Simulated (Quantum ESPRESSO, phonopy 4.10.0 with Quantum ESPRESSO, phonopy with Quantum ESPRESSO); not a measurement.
# SiC (Moissanite 3C): linear response and finite displacements, part 2 of 2

Wanted: force constants of SiC (Moissanite 3C) by two methods.

Quantum ESPRESSO 7.5; DFT LDA, scalar-relativistic, plane waves, PseudoDojo norm-conserving pseudopotentials.

So far. Step 12 (Modes along a direction of q (1 0 0)): The field moves one mode, from 798 to 973 cm⁻¹; the others stay. Step 14 (A changed mass): The top of the path falls from 973 to 785 cm⁻¹, a ratio of 0.81; a mode of that atom alone would give 0.71. The relaxed cell has a = 4.326 Å (conventional setting).

**17. From forces to phonons**

Forces over shifts give the constants, and symmetry fills in the rest; only wavevectors that fit the supercell are exact.

This step: DFT LDA, scalar-relativistic, plane waves, PseudoDojo norm-conserving pseudopotentials (phonopy 4.10.0 with Quantum ESPRESSO 7.5).

The input, phonons.py:

```python
import numpy as np
from ase.io import read
from phonopy import Phonopy
from phonopy.structure.atoms import PhonopyAtoms

cell = PhonopyAtoms(symbols=['Si', 'C'],
                    cell=[[-2.16279333, 0.0, 2.16279333], [0.0, 2.16279333, 2.16279333], [-2.16279333, 2.16279333, 0.0]],
                    scaled_positions=[[0.0, 0.0, 0.0], [0.25, 0.25, 0.25]])
ph = Phonopy(cell, supercell_matrix=np.diag([2, 2, 2]), primitive_matrix=np.eye(3))
ph.generate_displacements(distance=0.03)
n = len(ph.supercells_with_displacements)
print('displaced supercells:', n, 'of', len(ph.supercell), 'atoms')
forces = np.array([read(f'disp-{i + 1:03d}.out', format='espresso-out').get_forces() for i in range(n)])
ph.forces = forces - forces.mean(axis=1, keepdims=True)
ph.produce_force_constants()
ph.symmetrize_force_constants()
ph.run_mesh([2, 2, 2], is_gamma_center=True)
for q, w, f in zip(ph.mesh.qpoints, ph.mesh.weights, ph.mesh.frequencies):
    print('q', np.round(q, 4), 'weight', w, 'THz', np.round(f, 3))
ph.run_mesh([15, 15, 15], is_gamma_center=True)
ph.run_thermal_properties(temperatures=[100, 300, 600, 900], cutoff_frequency=0.05)
for t, F, S, C in zip(*ph.thermal_properties.thermal_properties):
    print(f'T {t:.0f} K  F {F:.3f} kJ/mol  S {S:.3f} J/K/mol  Cv {C:.3f} J/K/mol')
```

On the command line:

```bash
python phonons.py
```

This step gave:

| Quantity | Value |
| --- | --- |
| highest optical zone-centre mode (no LO-TO term) | 798.5 cm⁻¹ |
| lowest optical zone-centre mode | 798.5 cm⁻¹ |
| lowest mode on the q mesh (acoustic ones at the zone centre apart) | 260.4 cm⁻¹ |

No LO-TO term; unit eigenvectors of the mass-weighted matrix. Modes at Γ, with each element's share of the kinetic energy:

```csv
mode,frequency (cm⁻¹),symmetry,Si %,C %
1,0.0,T2,70,30
2,0.0,T2,70,30
3,0.0,T2,70,30
4,798.5,T2,30,70
5,798.5,T2,30,70
6,798.5,T2,30,70
```

Frequencies (cm⁻¹) at each irreducible wavevector; negative means imaginary. Frequencies by wavevector:

```csv
q (fractions),star,mode 1,mode 2,mode 3,mode 4,mode 5,mode 6
0 0 0,1,0,0,0,798.5,798.5,798.5
-0.5 0 0,4,260.4,260.4,615.8,773.4,773.4,842.1
-0.5 -0.5 0,3,366.2,366.2,634.9,769.3,769.3,830.9
```

Phonopy, LO-TO term from ph.x's tensors. Phonon branches along the path, in cm⁻¹:

```csv
point,branch 1,branch 2,branch 3,branch 4,branch 5,branch 6
Γ,0,0,0,799,799,974
halfway,253,253,408,782,782,922
X,366,366,635,769,769,831
halfway,360,400,618,769,773,825
U,341,466,575,769,776,816
jump to K,341,466,575,769,776,816
halfway,207,311,425,783,790,899
Γ,0,0,0,799,799,974
halfway,182,182,402,787,787,925
L,260,260,616,773,773,842
halfway,311,399,581,773,784,819
W,393,468,551,770,779,808
halfway,379,407,603,770,775,820
X,366,366,635,769,769,831
```

The phonon density of states has structure finer than the step of the table below, so its rows give means over 25 cm⁻¹, whole bins alone (the curve runs from -10 to 1011 cm⁻¹). Peaks (cm⁻¹: height): C 779.9: 0.0615, 818.4: 0.0146; Si 349.6: 0.00875, 561.5: 0.0103, 779.9: 0.0164.

Phonopy on the run's constants, 21x21x21 mesh, Gaussian sigma 7.3 cm-1. Phonon density of states against wavenumber; means over each step; values in 1/cm⁻¹/cell:

```csv
wavenumber (cm⁻¹),C,Si
25,1.0e-5,2.6e-5
50,3.8e-5,9.0e-5
75,1.2e-4,2.8e-4
100,1.5e-4,3.7e-4
125,2.8e-4,6.9e-4
150,4.4e-4,0.00110
175,5.7e-4,0.00146
200,8.4e-4,0.00223
225,0.00113,0.00312
250,0.00171,0.00496
275,0.00226,0.00693
300,0.00225,0.00745
325,0.00219,0.00793
350,0.00212,0.00854
375,0.00156,0.00677
400,0.00114,0.00477
425,0.00106,0.00459
450,0.00106,0.00468
475,8.6e-4,0.00375
500,5.6e-4,0.00240
525,6.5e-4,0.00383
550,7.4e-4,0.00841
575,5.2e-4,0.00825
600,1.6e-4,0.00390
625,2.7e-5,9.4e-4
650,2.2e-7,3.7e-5
675,0,0
700,0,0
725,0,0
750,0.00319,7.6e-4
775,0.0455,0.0120
800,0.0174,0.00474
825,0.0129,0.00111
850,0.00728,8.1e-4
875,0.00426,8.6e-4
900,0.00304,8.4e-4
925,0.00219,7.3e-4
950,0.00138,5.3e-4
975,3.4e-4,1.4e-4
```

The path and the densities of states were interpolated afterwards from the same force constants, with ph.x's ε∞ and Born charges for the LO-TO term.

**18. Side by side: QE ph.x and QE displaced cells**

Worked out from the results:

```
root-mean-square difference             : 0.38 cm⁻¹
largest difference                      : 0.58 cm⁻¹
root-mean-square difference on the path : 0.4 cm⁻¹
largest difference on the path          : 0.8 cm⁻¹
```

The 12 of 15 modes that differ most. Frequencies side by side:

```csv
q (reciprocal lattice),mode,QE ph.x (cm⁻¹),QE displaced cells (cm⁻¹)
0 0 0,4,798.1,798.5
0 0 0,5,798.1,798.5
0 0 0,6,798.1,798.5
0 0 -0.5,1,260.5,260.4
0 0 -0.5,2,260.5,260.4
0 0 -0.5,3,615.6,615.8
0 0 -0.5,4,772.8,773.4
0 0 -0.5,5,772.8,773.4
0 0 -0.5,6,841.8,842.1
0 -0.5 -0.5,4,768.7,769.3
0 -0.5 -0.5,5,768.7,769.3
0 -0.5 -0.5,6,830.5,830.9
```

The two runs side by side. Further quantities:

```csv
quantity,QE ph.x,QE displaced cells
"CPU time (s, shared host)",690,1600
```

The interpolated bands of the two lie on top of each other.

At the solved wavevectors the largest difference (acoustic modes at Γ apart) is 0.07 % of the highest mode.

**19. Results**

```
space group after relaxation                                       : F-43m
volume per atom                                                    : 10.1 Å³
gap on the k-mesh                                                  : 1.31 eV
highest optical zone-centre mode (no LO-TO term)                   : 798.1 cm⁻¹
highest mode moved by the LO-TO term                               : 973.4 cm⁻¹
mean high-frequency dielectric constant                            : 6.91
largest Born charge in size (third of the trace)                   : 2.73 e
mean static dielectric constant                                    : 10.3
q mesh                                                             : 2×2×2
lowest mode on the q mesh (acoustic ones at the zone centre apart) : 260.5 cm⁻¹
imaginary modes on the q mesh                                      : none
```

In words: QE ph.x and QE displaced cells agree to 0.58 cm⁻¹ (0.07 % of the highest mode compared) on all solved modes but the acoustic ones at Γ, without the LO-TO term. SiC (Moissanite 3C) is dynamically stable on the 2×2×2 mesh; its spectrum reaches 973 cm⁻¹. At the LDA level the optical modes of SiC (Moissanite 3C) at the zone centre (no LO-TO term) lie at 798 cm⁻¹. Along the directions run, the highest mode that the macroscopic field moves lies at 973 cm⁻¹. Lattice motion raises the mean dielectric constant from 6.908 to 10.27. The Lyddane-Sachs-Teller relation holds: (ωLO/ωTO)² is 1.49 and ε₀/ε∞ is 1.49. QE ph.x took 2.3 times less CPU time on a shared host, ground state included. These are harmonic frequencies at zero temperature: anharmonic shifts and linewidths and thermal expansion are left out. The q mesh stands for a supercell only 6.1 Å across, so branches between the solved wavevectors are rough.

Computed beside measured:

| quantity | measured | LDA PseudoDojo norm-conserving, Quantum ESPRESSO |
| --- | --- | --- |
| lattice constant a (Å) | 4.357 | 4.326 (-0.7 %) |
| ε∞ (mean of the tensor) | 6.49 | 6.91 (+6.4 %) |
| Raman mode, TO at Gamma (degenerate … (cm⁻¹) | 796 | 798 (+0.3 %) |
| infrared mode, TO at Gamma (cm⁻¹) | 797.5 | 798 (+0.1 %) |

Measured values from arxiv:1210.3244 (2012), arxiv:astro-ph/9903031 (1999), arxiv:cond-mat/0701342 (2007) and arxiv:0803.1210 (2008).

How well it matches: The lattice constant a is off by -0.7 %: fair agreement. The ε∞ is off by +6.4 %: good agreement. The Raman mode is off by +0.3 %: good agreement. The infrared mode is off by +0.1 %: good agreement. The grades are ours: good and fair within 0.7 and 1.5 % for the lattice constant a, 7 and 18 % for the ε∞, 3 and 7 % for the Raman mode and 3 and 7 % for the infrared mode. Zero-point motion and thermal expansion (measured at up to 300 K) are not in the computed lattice constants, Raman mode and infrared mode.

Measured cost of this study's runs, whether or not they are used above (LDA, SiC), on shared hosts:

| program | run | atoms | k-mesh | cutoff | q-mesh | supercell | hardware | runs | wall time |
| --- | --- | --- | --- | --- | --- | --- | --- | --- | --- |
| Quantum ESPRESSO's pw.x | SCF | 2 | 8×8×8 | 82 Ry | – | – | 4 MPI ranks of Arm Neoverse V1 | 1 | 2.7 s |
| Quantum ESPRESSO's pw.x | cell relaxation | 2 | 10×10×10 | 98 Ry | – | – | 4 MPI ranks of Arm Neoverse V1 | 1 | 22 s |
| Quantum ESPRESSO's pw.x | SCF | 2 | 10×10×10 | 82 Ry | – | – | 4 MPI ranks of Arm Neoverse V1 | 1 | 5.5 s |
| Quantum ESPRESSO's ph.x | phonons by linear response | 2 | 10×10×10 | 82 Ry | 2×2×2 | – | 4 MPI ranks of Arm Neoverse V1 | 1 | 2.8 min |
| Quantum ESPRESSO's q2r.x | real-space force constants | 2 | 10×10×10 | 82 Ry | 2×2×2 | – | 1 thread of Arm Neoverse V1 | 1 | 0.45 s |
| Quantum ESPRESSO's matdyn.x | phonon dispersion | 2 | 10×10×10 | 82 Ry | 2×2×2 | – | 1 thread of Arm Neoverse V1 | 4 | 0.46 s each |
| Quantum ESPRESSO's matdyn.x | phonon density of states | 2 | 10×10×10 | 82 Ry | 2×2×2 | – | 1 thread of Arm Neoverse V1 | 1 | 13 s |
| Quantum ESPRESSO's dynmat.x | zone-centre modes, IR and Raman | 2 | 10×10×10 | 82 Ry | – | – | 1 thread of Arm Neoverse V1 | 3 | 0.45 s each |
| Quantum ESPRESSO's pw.x | SCF | 16 in the unit cell | 5×5×5 | 82 Ry | – | 2×2×2 | 1 thread of Arm Neoverse V1 | 2 | 13 min each |

Each time is that of one step. Some steps read the files of earlier runs, which need not all be listed here.

[Host names and launcher messages were left out of these logs when they were recorded.]

[Logs are printed without paths, hosts, clocks, repeated set-up lines and the standing remarks that a program may print on its own settings, such as how far it seeks lower states.]

[Hosts, paths, dates, database ids (printed as entryN), source tags and the programs' standing remarks are cut or masked in the printed files.]
